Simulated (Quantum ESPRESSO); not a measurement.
# ZnSe (Stilleite): phonons by level of theory, part 4 of 5

How much do the vibrations of ZnSe (Stilleite) move from one level of theory to another?

Quantum ESPRESSO 7.5; DFT LDA, scalar-relativistic, plane waves, JTH PAW pseudopotentials.

So far, mean static dielectric tensor (ions relaxed, fixed cell): step 6 (zone-centre analysis, LDA JTH, Quantum ESPRESSO) 10.8; step 11 (PBE JTH, cell volume +9.4 %) 11.6.

## (14) Self-consistent run for the response, vdW-DF-cx, GBRV ultrasoft

Level of this step: DFT vdW-DF-cx, scalar-relativistic, plane waves, GBRV ultrasoft pseudopotentials (Quantum ESPRESSO).

Input file scf.in:

```
 &control
    calculation='scf',
    prefix='x',
    outdir='./tmp',
    pseudo_dir='./pseudo',
    tprnfor=.true.,
    tstress=.true.,
 /
 &system
    ibrav=2,
    celldm(1)=10.66613176,
    nat=2,
    ntyp=2,
    ecutwfc=45.0,
    ecutrho=270.0,
    input_dft='vdw-df-cx',
    occupations='fixed',
    nbnd=15,
 /
 &electrons
    conv_thr=1.0d-12,
    mixing_beta=0.7,
    electron_maxstep=100,
 /
ATOMIC_SPECIES
 Zn     65.3800  Zn.upf
 Se     78.9710  Se.upf
ATOMIC_POSITIONS crystal
 Zn     0.000000000   0.000000000   0.000000000
 Se     0.250000000   0.250000000   0.250000000
K_POINTS automatic
 8 8 8 0 0 0
```

Command:

```console
$ OMP_NUM_THREADS=1 mpirun -n 4 pw.x -nk 4 -in scf.in > scf.out
```

The log of the run:

```text
[banners, grids, parts of the stress and lines that vanish by symmetry left out]
[banner, memory and clock lines left out]
Program PWSCF v.7.5

[...]
Exchange-correlation= VDW-DF-CX
                           (   1   4  27   0   1   0   0)
[...]
kinetic-energy cutoff     =      45.0000  Ry
     charge density cutoff     =     270.0000  Ry
     scf convergence threshold =      1.0E-12
[...]
Exchange-correlation= VDW-DF-CX
                           (   1   4  27   0   1   0   0)
[...]
24 Sym. Ops. (no inversion) found
[...]
number of k points=    29
[...]
End of self-consistent calculation
[...]
highest occupied, lowest unoccupied level (ev):     6.4184    7.6155
!    total energy              =    -504.55702966 Ry
[...]
convergence has been achieved in  12 iterations
[...]
atom    1 type  1   force =    -0.00000000    0.00000000   -0.00000000
     atom    2 type  2   force =     0.00000000   -0.00000000    0.00000000
     Total force =     0.000000     Total SCF correction =     0.000000
[...]
total   stress  (Ry/bohr**3)                   (kbar)     P=       -1.37
[...]
XML data file, charge density, pseudopotentials, collected wavefunctions
```

Elapsed: 27 s, on 4 MPI ranks of Intel Xeon at 2.60GHz (Ice Lake), shared host.

Numbers from this step:

| Property | Result |
| --- | --- |
| pressure | -0.137 GPa |
| gap on the k-mesh | 1.197 eV |

## (15) Linear response at Γ, vdW-DF-cx, GBRV ultrasoft

It starts from a fresh copy of the ground state of step 14.

Input file ph.in:

```
phonons
 &inputph
    prefix='x',
    outdir='./tmp',
    fildyn='g.dyn',
    tr2_ph=1.0d-18,
    epsil=.true.,
 /
0.000000000000 0.000000000000 0.000000000000
```

Command:

```console
$ OMP_NUM_THREADS=1 mpirun -n 4 ph.x -nk 4 -in ph.in > ph.out
```

The log of the run:

```text
[banners, grids, parts of the stress and lines that vanish by symmetry left out]
[banner, memory and clock lines left out]
Program PHONON v.7.5

[...]
Exchange-correlation= VDW-DF-CX
                           (   1   4  27   0   1   0   0)
[...]
kinetic-energy cut-off    =      45.0000  Ry
     charge density cut-off    =     270.0000  Ry
     convergence threshold     =      1.0E-18
[...]
Exchange-correlation= VDW-DF-CX
                           (   1   4  27   0   1   0   0)
[...]
q = (   0.0000000   0.0000000   0.0000000 )
     25 Sym.Ops. (with q -> -q+G )
     G cutoff =  778.0686  (  22659 G-vectors)     FFT grid: ( 40, 40, 40)
     G cutoff =  518.7124  (  12339 G-vectors)  smooth grid: ( 36, 36, 36)
     number of k points=    29
[...]
Mode symmetry, T_d (-43m)  point group:
[...]
Dielectric constant
[...]
End of electric fields calculation
          Dielectric constant in cartesian axis
[...]
Ey  (        0.00000        2.06402        0.00000 )
      Ez  (        0.00000        0.00000        2.06402 )
           atom    2  Se    Mean Z*:       -2.11534
      Ex  (       -2.11534        0.00000        0.00000 )
      Ey  (        0.00000       -2.11534        0.00000 )
      Ez  (        0.00000       -0.00000       -2.11534 )
          Effective charges Sum: Mean:       -0.05132
[...]
Effective charges (d Force / dE) in cartesian axis with asr applied:
           atom    1  Zn    Mean Z*:        2.08968
[...]
atom    2  Se    Mean Z*:       -2.08968
[...]
q = (    0.000000000   0.000000000   0.000000000 )
[...]
freq (    1) =       0.964716 [THz] =      32.179464 [cm-1]
     freq (    2) =       0.964716 [THz] =      32.179464 [cm-1]
     freq (    3) =       0.964716 [THz] =      32.179464 [cm-1]
     freq (    4) =       6.305283 [THz] =     210.321607 [cm-1]
     freq (    5) =       6.305283 [THz] =     210.321607 [cm-1]
     freq (    6) =       6.305283 [THz] =     210.321607 [cm-1]
[...]
Mode symmetry, T_d (-43m)  point group:
     freq (   1-   3) =         32.2  [cm-1]   --> T_2  G_15 P_4   I+R
     freq (   4-   6) =        210.3  [cm-1]   --> T_2  G_15 P_4   I+R
```

Wall time 3 min (4 MPI ranks); 12 min of CPU time.

This step gave:

* miss of the charge sum rule: 0.05132 e
* largest acoustic frequency at the zone centre before the sum rule: 32.18 cm⁻¹
* highest optical zone-centre mode (no LO-TO term): 210.3 cm⁻¹
* lowest optical zone-centre mode: 210.3 cm⁻¹
* mean high-frequency dielectric constant: 8.348
* largest Born charge in size (third of the trace): 2.115 e

Born charge (rows field, columns displacement), before the sum rule (e), principal values of the symmetric part by kind of site:

| atom | atoms with these values | low | middle | high | mean |
| --- | --- | --- | --- | --- | --- |
| Zn1 | 1 | 2.06 | 2.06 | 2.06 | 2.06 |
| Se2 | 1 | -2.12 | -2.12 | -2.12 | -2.12 |

In full for Se2:

```
-2.12  0.00  0.00
 0.00 -2.12  0.00
 0.00  0.00 -2.12
```

The acoustic modes at Γ come out as far as 32.2 cm⁻¹ from zero, where they should vanish, a sizeable error of basis and grid or of the response kernel of this functional; the Born charges miss their sum rule by 0.051 e, too much: mesh or cutoff is short for the field response.

## (16) Zone-centre analysis, vdW-DF-cx, GBRV ultrasoft

Input file dynmat.in:

```
 &input
    fildyn='g.dyn',
    asr='simple',
    fileig='dynmat.eig',
    lperm=.true.,
 /
```

Command:

```console
$ dynmat.x -in dynmat.in > dynmat.out
```

The log of the run:

```text
[banners, grids, parts of the stress and lines that vanish by symmetry left out]
[banner, memory and clock lines left out]
Program DYNMAT v.7.5

     Reading Dynamical Matrix from file g.dyn
     ...Force constants read
     ...epsilon and Z* read
     A direction for q was not specified:TO-LO splitting will be absent

     Polarizability (A^3 units)
     multiply by 0.289916 for Clausius-Mossotti correction
        26.285373    0.000000   -0.000000
         0.000000   26.285373   -0.000000
[...]
IR activities are in (D/A)^2/amu units

# mode   [cm-1]    [THz]      IR
    1     -0.00   -0.0000    0.0000
    2      0.00    0.0000    0.0000
    3      0.00    0.0000    0.0000
    4    207.83    6.2307    2.8167
    5    207.83    6.2307    2.8167
    6    207.83    6.2307    2.8167

Electronic dielectric permittivity tensor (relative, adimensional)
[...]
... with zone-center polar mode contributions
[...]
0.000000   11.441670    0.000000
         0.000000    0.000000   11.441670
```

Elapsed: 0.59 s, on 1 thread.

Read from the output:

```yaml
highest_optical_zone_centre_mode_no_lo_to_term: 207.8 cm⁻¹
lowest_optical_zone_centre_mode: 207.8 cm⁻¹
mean_static_dielectric_constant: 11.44
```

Unit eigenvectors of the mass-weighted matrix after the sum rule; no LO-TO term. Modes at Γ, with each element's share of the kinetic energy:

| mode | frequency (cm⁻¹) | symmetry | Zn % | Se % |
| --- | --- | --- | --- | --- |
| 1 | 0.0 | acoustic | 45 | 55 |
| 2 | 0.0 | acoustic | 45 | 55 |
| 3 | 0.0 | acoustic | 45 | 55 |
| 4 | 207.8 | T2 | 55 | 45 |
| 5 | 207.8 | T2 | 55 | 45 |
| 6 | 207.8 | T2 | 55 | 45 |

With vdW-DF-cx and GBRV ultrasoft the highest optical mode lies at 208 cm⁻¹, -5.2 % from the first level, in a cell 4.3 % larger.

## (17) Check by a frozen phonon, vdW-DF-cx, GBRV ultrasoft

The atoms are moved along one mode, by 0.015 Å at most in any Cartesian component, and the restoring forces give its frequency without the response code: a check of the response kernel of this functional.

Input file frozen.in:

```
 &control
    calculation='scf',
    prefix='x',
    outdir='./tmp',
    pseudo_dir='./pseudo',
    tprnfor=.true.,
 /
 &system
    ibrav=2,
    celldm(1)=10.66613176,
    nat=2,
    ntyp=2,
    ecutwfc=45.0,
    ecutrho=270.0,
    input_dft='vdw-df-cx',
    occupations='fixed',
    nbnd=15,
 /
 &electrons
    conv_thr=1.0d-11,
    mixing_beta=0.7,
    electron_maxstep=100,
 /
ATOMIC_SPECIES
 Zn     65.3800  Zn.upf
 Se     78.9710  Se.upf
ATOMIC_POSITIONS crystal
 Zn    -0.002657561   0.002657561  -0.002657561
 Se     0.252200341   0.247799659   0.252200341
K_POINTS automatic
 8 8 8 0 0 0
```

Command:

```console
$ OMP_NUM_THREADS=1 mpirun -n 4 pw.x -nk 4 -in frozen.in > frozen.out
```

The log of the run:

```text
[banners, grids, parts of the stress and lines that vanish by symmetry left out]
[banner, memory and clock lines left out]
Program PWSCF v.7.5

[...]
Exchange-correlation= VDW-DF-CX
                           (   1   4  27   0   1   0   0)
[...]
kinetic-energy cutoff     =      45.0000  Ry
     charge density cutoff     =     270.0000  Ry
     scf convergence threshold =      1.0E-11
[...]
Exchange-correlation= VDW-DF-CX
                           (   1   4  27   0   1   0   0)
[...]
4 Sym. Ops. (no inversion) found
[...]
number of k points=    95
[...]
End of self-consistent calculation
[...]
highest occupied, lowest unoccupied level (ev):     6.4479    7.6160
!    total energy              =    -504.55687319 Ry
[...]
convergence has been achieved in  10 iterations
[...]
atom    1 type  1   force =    -0.00603993    0.00000000   -0.00000000
     atom    2 type  2   force =     0.00603993   -0.00000000    0.00000000
     Total force =     0.008542     Total SCF correction =     0.000000

     XML data file, charge density, pseudopotentials, collected wavefunctions
```

The job ended after 31 s (4 MPI ranks; 2.1 min of CPU time).

This step gave:

- gap on the k-mesh: 1.168 eV
- frequency from the forces: 207.5 cm⁻¹
- frequency from linear response: 207.8 cm⁻¹

The forces give 207.5 cm⁻¹ against 207.8 cm⁻¹ from linear response after the sum rule and 210.3 cm⁻¹ before it.

## (18) Relaxation, PBE+D3(BJ), GBRV ultrasoft

The potential files stay those of the level before.

This step: DFT PBE+D3(BJ), scalar-relativistic, plane waves, GBRV ultrasoft pseudopotentials (Quantum ESPRESSO 7.5).

Input file relax.in:

```
 &control
    calculation='vc-relax',
    prefix='x',
    outdir='./tmp',
    pseudo_dir='./pseudo',
    tprnfor=.true.,
    tstress=.true.,
    forc_conv_thr=2.0d-05,
    etot_conv_thr=1.0d-07,
    nstep=40,
 /
 &system
    ibrav=2,
    celldm(1)=10.51842125,
    nat=2,
    ntyp=2,
    ecutwfc=54,
    ecutrho=324.0,
    occupations='fixed',
    nbnd=15,
    vdw_corr='grimme-d3',
    dftd3_version=4,
    dftd3_threebody=.false.,
 /
 &electrons
    conv_thr=1.0d-11,
    mixing_beta=0.7,
    electron_maxstep=100,
 /
 &ions
 /
 &cell
    press_conv_thr=0.2,
 /
ATOMIC_SPECIES
 Zn     65.3800  Zn.upf
 Se     78.9710  Se.upf
ATOMIC_POSITIONS crystal
 Zn     0.000000000   0.000000000   0.000000000
 Se     0.250000000   0.250000000   0.250000000
K_POINTS automatic
 8 8 8 0 0 0
```

Command:

```console
$ OMP_NUM_THREADS=1 mpirun -n 4 pw.x -nk 4 -in relax.in > relax.out
```

The log of the run:

```text
[banners, grids, parts of the stress and lines that vanish by symmetry left out]
[banner, memory and clock lines left out]
Program PWSCF v.7.5

[...]
kinetic-energy cutoff     =      54.0000  Ry
     charge density cutoff     =     324.0000  Ry
     scf convergence threshold =      1.0E-11
[...]
energy convergence thresh.=      1.0E-07
     force convergence thresh. =      2.0E-05
     press convergence thresh. =      2.0E-01
     Exchange-correlation= SLA  PW   PBE  PBE
                           (   1   4   3   4   0   0   0)
[...]
24 Sym. Ops. (no inversion) found
[...]
number of k points=    29
[...]
End of self-consistent calculation
[...]
highest occupied, lowest unoccupied level (ev):     7.0992    8.6033
!    total energy              =    -505.30631877 Ry
[...]
convergence has been achieved in  11 iterations
[...]
kinetic-energy cutoff     =      54.0000  Ry
     charge density cutoff     =     324.0000  Ry
     scf convergence threshold =      1.0E-13
[...]
press convergence thresh. =      2.0E-01
     Exchange-correlation= SLA  PW   PBE  PBE
                           (   1   4   3   4   0   0   0)
[...]
24 Sym. Ops. (no inversion) found
[...]
number of k points=    29
[...]
End of self-consistent calculation
[...]
highest occupied, lowest unoccupied level (ev):     6.4571    7.7708
!    total energy              =    -505.30798646 Ry
[...]
convergence has been achieved in  13 iterations
[...]
atom    1 type  1   force =    -0.00000000   -0.00000000    0.00000000
     atom    2 type  2   force =     0.00000000    0.00000000   -0.00000000
     Total force =     0.000000     Total SCF correction =     0.000000
[...]
total   stress  (Ry/bohr**3)                   (kbar)     P=        0.67
[...]
XML data file, charge density, pseudopotentials, collected wavefunctions
```

It took 31 s on 4 MPI ranks; 2.1 min of CPU time.

Step by step:

| step | energy less that of the first step (eV) | largest force (eV/Å) | pressure (GPa) | volume (Å³) |
| --- | --- | --- | --- | --- |
| 1 | 0.0000 | 0.0000 | 3.38 | 43.11 |
| 2 | -0.0126 | 0.0000 | 2.05 | 43.86 |
| 3 | -0.0197 | 0.0000 | 0.71 | 44.69 |
| 4 | -0.0208 | 0.0000 | 0.03 | 45.14 |
| 5 | -0.0208 | 0.0000 | 0.00 | 45.17 |
| 6 | -0.0208 | 0.0000 | 0.00 | 45.17 |
| 7 | -0.0227 | 0.0000 | 0.07 | 45.17 |

| conventional cell, symmetrised | before | after | change |
| --- | --- | --- | --- |
| a (Å) | 5.566 | 5.653 | +1.6 % |
| b (Å) | 5.566 | 5.653 | +1.6 % |
| c (Å) | 5.566 | 5.653 | +1.6 % |
| volume (Å³/atom) | 21.56 | 22.58 | +4.8 % |

The relaxed structure:

```
CELL_PARAMETERS angstrom
-2.82659 0.00000 2.82659
0.00000 2.82659 2.82659
-2.82659 2.82659 0.00000
ATOMIC_POSITIONS crystal
Zn 0.00000 0.00000 0.00000
Se 0.25000 0.25000 0.25000
```

Read from the output:

```
volume per atom   : 22.58 Å³
pressure          : 0.067 GPa
gap on the k-mesh : 1.314 eV
```

The volume changes by +4.8 % from the cell with which this run began.

## (19) Self-consistent run for the response, PBE+D3(BJ), GBRV ultrasoft

scf.in: that of step 14 with these lines changed.

```diff
@@ -10,3 +10,3 @@
     ibrav=2,
-    celldm(1)=10.66613176,
+    celldm(1)=10.6829725,
     nat=2,
@@ -15,5 +15,7 @@
     ecutrho=270.0,
-    input_dft='vdw-df-cx',
     occupations='fixed',
     nbnd=15,
+    vdw_corr='grimme-d3',
+    dftd3_version=4,
+    dftd3_threebody=.false.,
  /
```

Command:

```console
$ OMP_NUM_THREADS=1 mpirun -n 4 pw.x -nk 4 -in scf.in > scf.out
```

The log of the run:

```text
[banners, grids, parts of the stress and lines that vanish by symmetry left out]
[banner, memory and clock lines left out]
Program PWSCF v.7.5

[...]
kinetic-energy cutoff     =      45.0000  Ry
     charge density cutoff     =     270.0000  Ry
     scf convergence threshold =      1.0E-12
[...]
Exchange-correlation= SLA  PW   PBE  PBE
                           (   1   4   3   4   0   0   0)
[...]
24 Sym. Ops. (no inversion) found
[...]
number of k points=    29
[...]
End of self-consistent calculation
[...]
highest occupied, lowest unoccupied level (ev):     6.4579    7.7706
!    total energy              =    -505.30646952 Ry
[...]
convergence has been achieved in  10 iterations
[...]
atom    1 type  1   force =     0.00000000    0.00000000    0.00000000
     atom    2 type  2   force =    -0.00000000    0.00000000   -0.00000000
     Total force =     0.000000     Total SCF correction =     0.000000
[...]
total   stress  (Ry/bohr**3)                   (kbar)     P=       -0.94
[...]
XML data file, charge density, pseudopotentials, collected wavefunctions
```

It took 6.2 s on 4 MPI ranks.

This step gave:

```yaml
pressure: -0.09400 GPa
gap_on_the_k_mesh: 1.313 eV
```

## (20) Hessian of the dispersion term, PBE+D3(BJ), GBRV ultrasoft

The dispersion term is no part of the electronic response, so its second derivatives are made apart and read by ph.x.

Input file d3hess.in:

```
 &input
    prefix='x',
    outdir='./tmp',
    step=0.001,
 /
```

Command:

```console
$ d3hess.x -in d3hess.in > d3hess.out
```

The log of the run:

```text
[banner, memory and clock lines left out]
Program d3hess v.7.5

     ./tmp/x.save/

     IMPORTANT: XC functional enforced from input :
     Exchange-correlation= PBE
                           (   1   4   3   4   0   0   0)
     Any further DFT definition will be discarded
     Please, verify this is what you really want

     G-vector sticks info

     Differentiation step:           0.001000000000
     DFT-D3 version:    4
     DFT-D3 threebody: F
     Using a general (and memory consuming) algorithm for any q

 |G(force)| =   1.0751953136425700E-002  supercell gradient
 |G(force)| =   1.6434878597990837E-008  supercell gradient for atoms in the unit cell
 |G(force)| =   1.6434878597990837E-008  unit cell gradient

     Number of images for CN:    7   7   7

     Number of images for VdW:   16  16  16

     DFT-D3 dispersion forces in the unit cell:
     atom    1 type  1   force =    -0.00000001    0.00000001    0.00000001
     atom    2 type  2   force =     0.00000001   -0.00000001   -0.00000001

     Number of cells replicated along each semiaxis:   16  16  16

     Number of cells used for Hessian allocations:   16  16  16
     Number of cells in the supercell (Hessian):     35937
     Number of atoms in the supercell (Hessian):     71874
     Hessian allocation dimensions:   1293732

     Three body terms in DFT-D3 disabled for Hessian calculation
     Displacement step:    1   1  -1

 |G(force)| =   1.3726639951215414E-002  supercell gradient
 |G(force)| =   1.0742901073415149E-007  supercell gradient for atoms in the unit cell
 |G(force)| =   1.0742901073415149E-007  unit cell gradient
     Displacement step:    1   1   1

 |G(force)| =   1.3726435998421164E-002  supercell gradient
 |G(force)| =   1.1841391756181637E-007  supercell gradient for atoms in the unit cell
 |G(force)| =   1.1841391756181637E-007  unit cell gradient
 |H(unit cell)| =   2.1488655235291069E-007
     Displacement step:    1   2  -1

 |G(force)| =   1.3726435998421074E-002  supercell gradient
 |G(force)| =   1.1841391756150302E-007  supercell gradient for atoms in the unit cell
 |G(force)| =   1.1841391756150302E-007  unit cell gradient
     Displacement step:    1   2   1

 |G(force)| =   1.3726639951215513E-002  supercell gradient
 |G(force)| =   1.0742901073275096E-007  supercell gradient for atoms in the unit cell
 |G(force)| =   1.0742901073275096E-007  unit cell gradient
 |H(unit cell)| =   2.1488655235271323E-007
     Displacement step:    1   3  -1

 |G(force)| =   1.3726435998421020E-002  supercell gradient
 |G(force)| =   1.1841391756129957E-007  supercell gradient for atoms in the unit cell
 |G(force)| =   1.1841391756129957E-007  unit cell gradient
     Displacement step:    1   3   1

 |G(force)| =   1.3726639951215600E-002  supercell gradient
 |G(force)| =   1.0742901073381959E-007  supercell gradient for atoms in the unit cell
 |G(force)| =   1.0742901073381959E-007  unit cell gradient
 |H(unit cell)| =   2.1488655235300132E-007
     Displacement step:    2   1  -1

 |G(force)| =   1.0751638225696440E-002  supercell gradient
 |G(force)| =   9.2167643964650470E-008  supercell gradient for atoms in the unit cell
 |G(force)| =   9.2167643964650470E-008  unit cell gradient
     Displacement step:    2   1   1

 |G(force)| =   1.0752408239351863E-002  supercell gradient
 |G(force)| =   8.1182737134903488E-008  supercell gradient for atoms in the unit cell
 |G(force)| =   8.1182737134903488E-008  unit cell gradient
 |H(unit cell)| =   1.6239400515959370E-007
     Displacement step:    2   2  -1

 |G(force)| =   1.0752408239351672E-002  supercell gradient
 |G(force)| =   8.1182737135036301E-008  supercell gradient for atoms in the unit cell
 |G(force)| =   8.1182737135036301E-008  unit cell gradient
     Displacement step:    2   2   1

 |G(force)| =   1.0751638225696419E-002  supercell gradient
 |G(force)| =   9.2167643964852448E-008  supercell gradient for atoms in the unit cell
 |G(force)| =   9.2167643964852448E-008  unit cell gradient
 |H(unit cell)| =   1.6239400516195255E-007
     Displacement step:    2   3  -1

 |G(force)| =   1.0752408239351778E-002  supercell gradient
 |G(force)| =   8.1182737137014731E-008  supercell gradient for atoms in the unit cell
 |G(force)| =   8.1182737137014731E-008  unit cell gradient
     Displacement step:    2   3   1

 |G(force)| =   1.0751638225696393E-002  supercell gradient
 |G(force)| =   9.2167643961121916E-008  supercell gradient for atoms in the unit cell
 |G(force)| =   9.2167643961121916E-008  unit cell gradient
 |H(unit cell)| =   1.6239400515600095E-007

     Writing Hessian on file: ./tmp/x.hess
```

Wall time 2.2 s (1 thread).

(Continued in part 5 of 5.)

[Host names and launcher messages were left out of these logs when they were recorded.]

[Logs are printed without paths, hosts, clocks, repeated set-up lines and the standing remarks that a program may print on its own settings, such as how far it seeks lower states.]

[Hosts, paths, dates, database ids (printed as entryN), source tags and the programs' standing remarks are cut or masked in the printed files.]
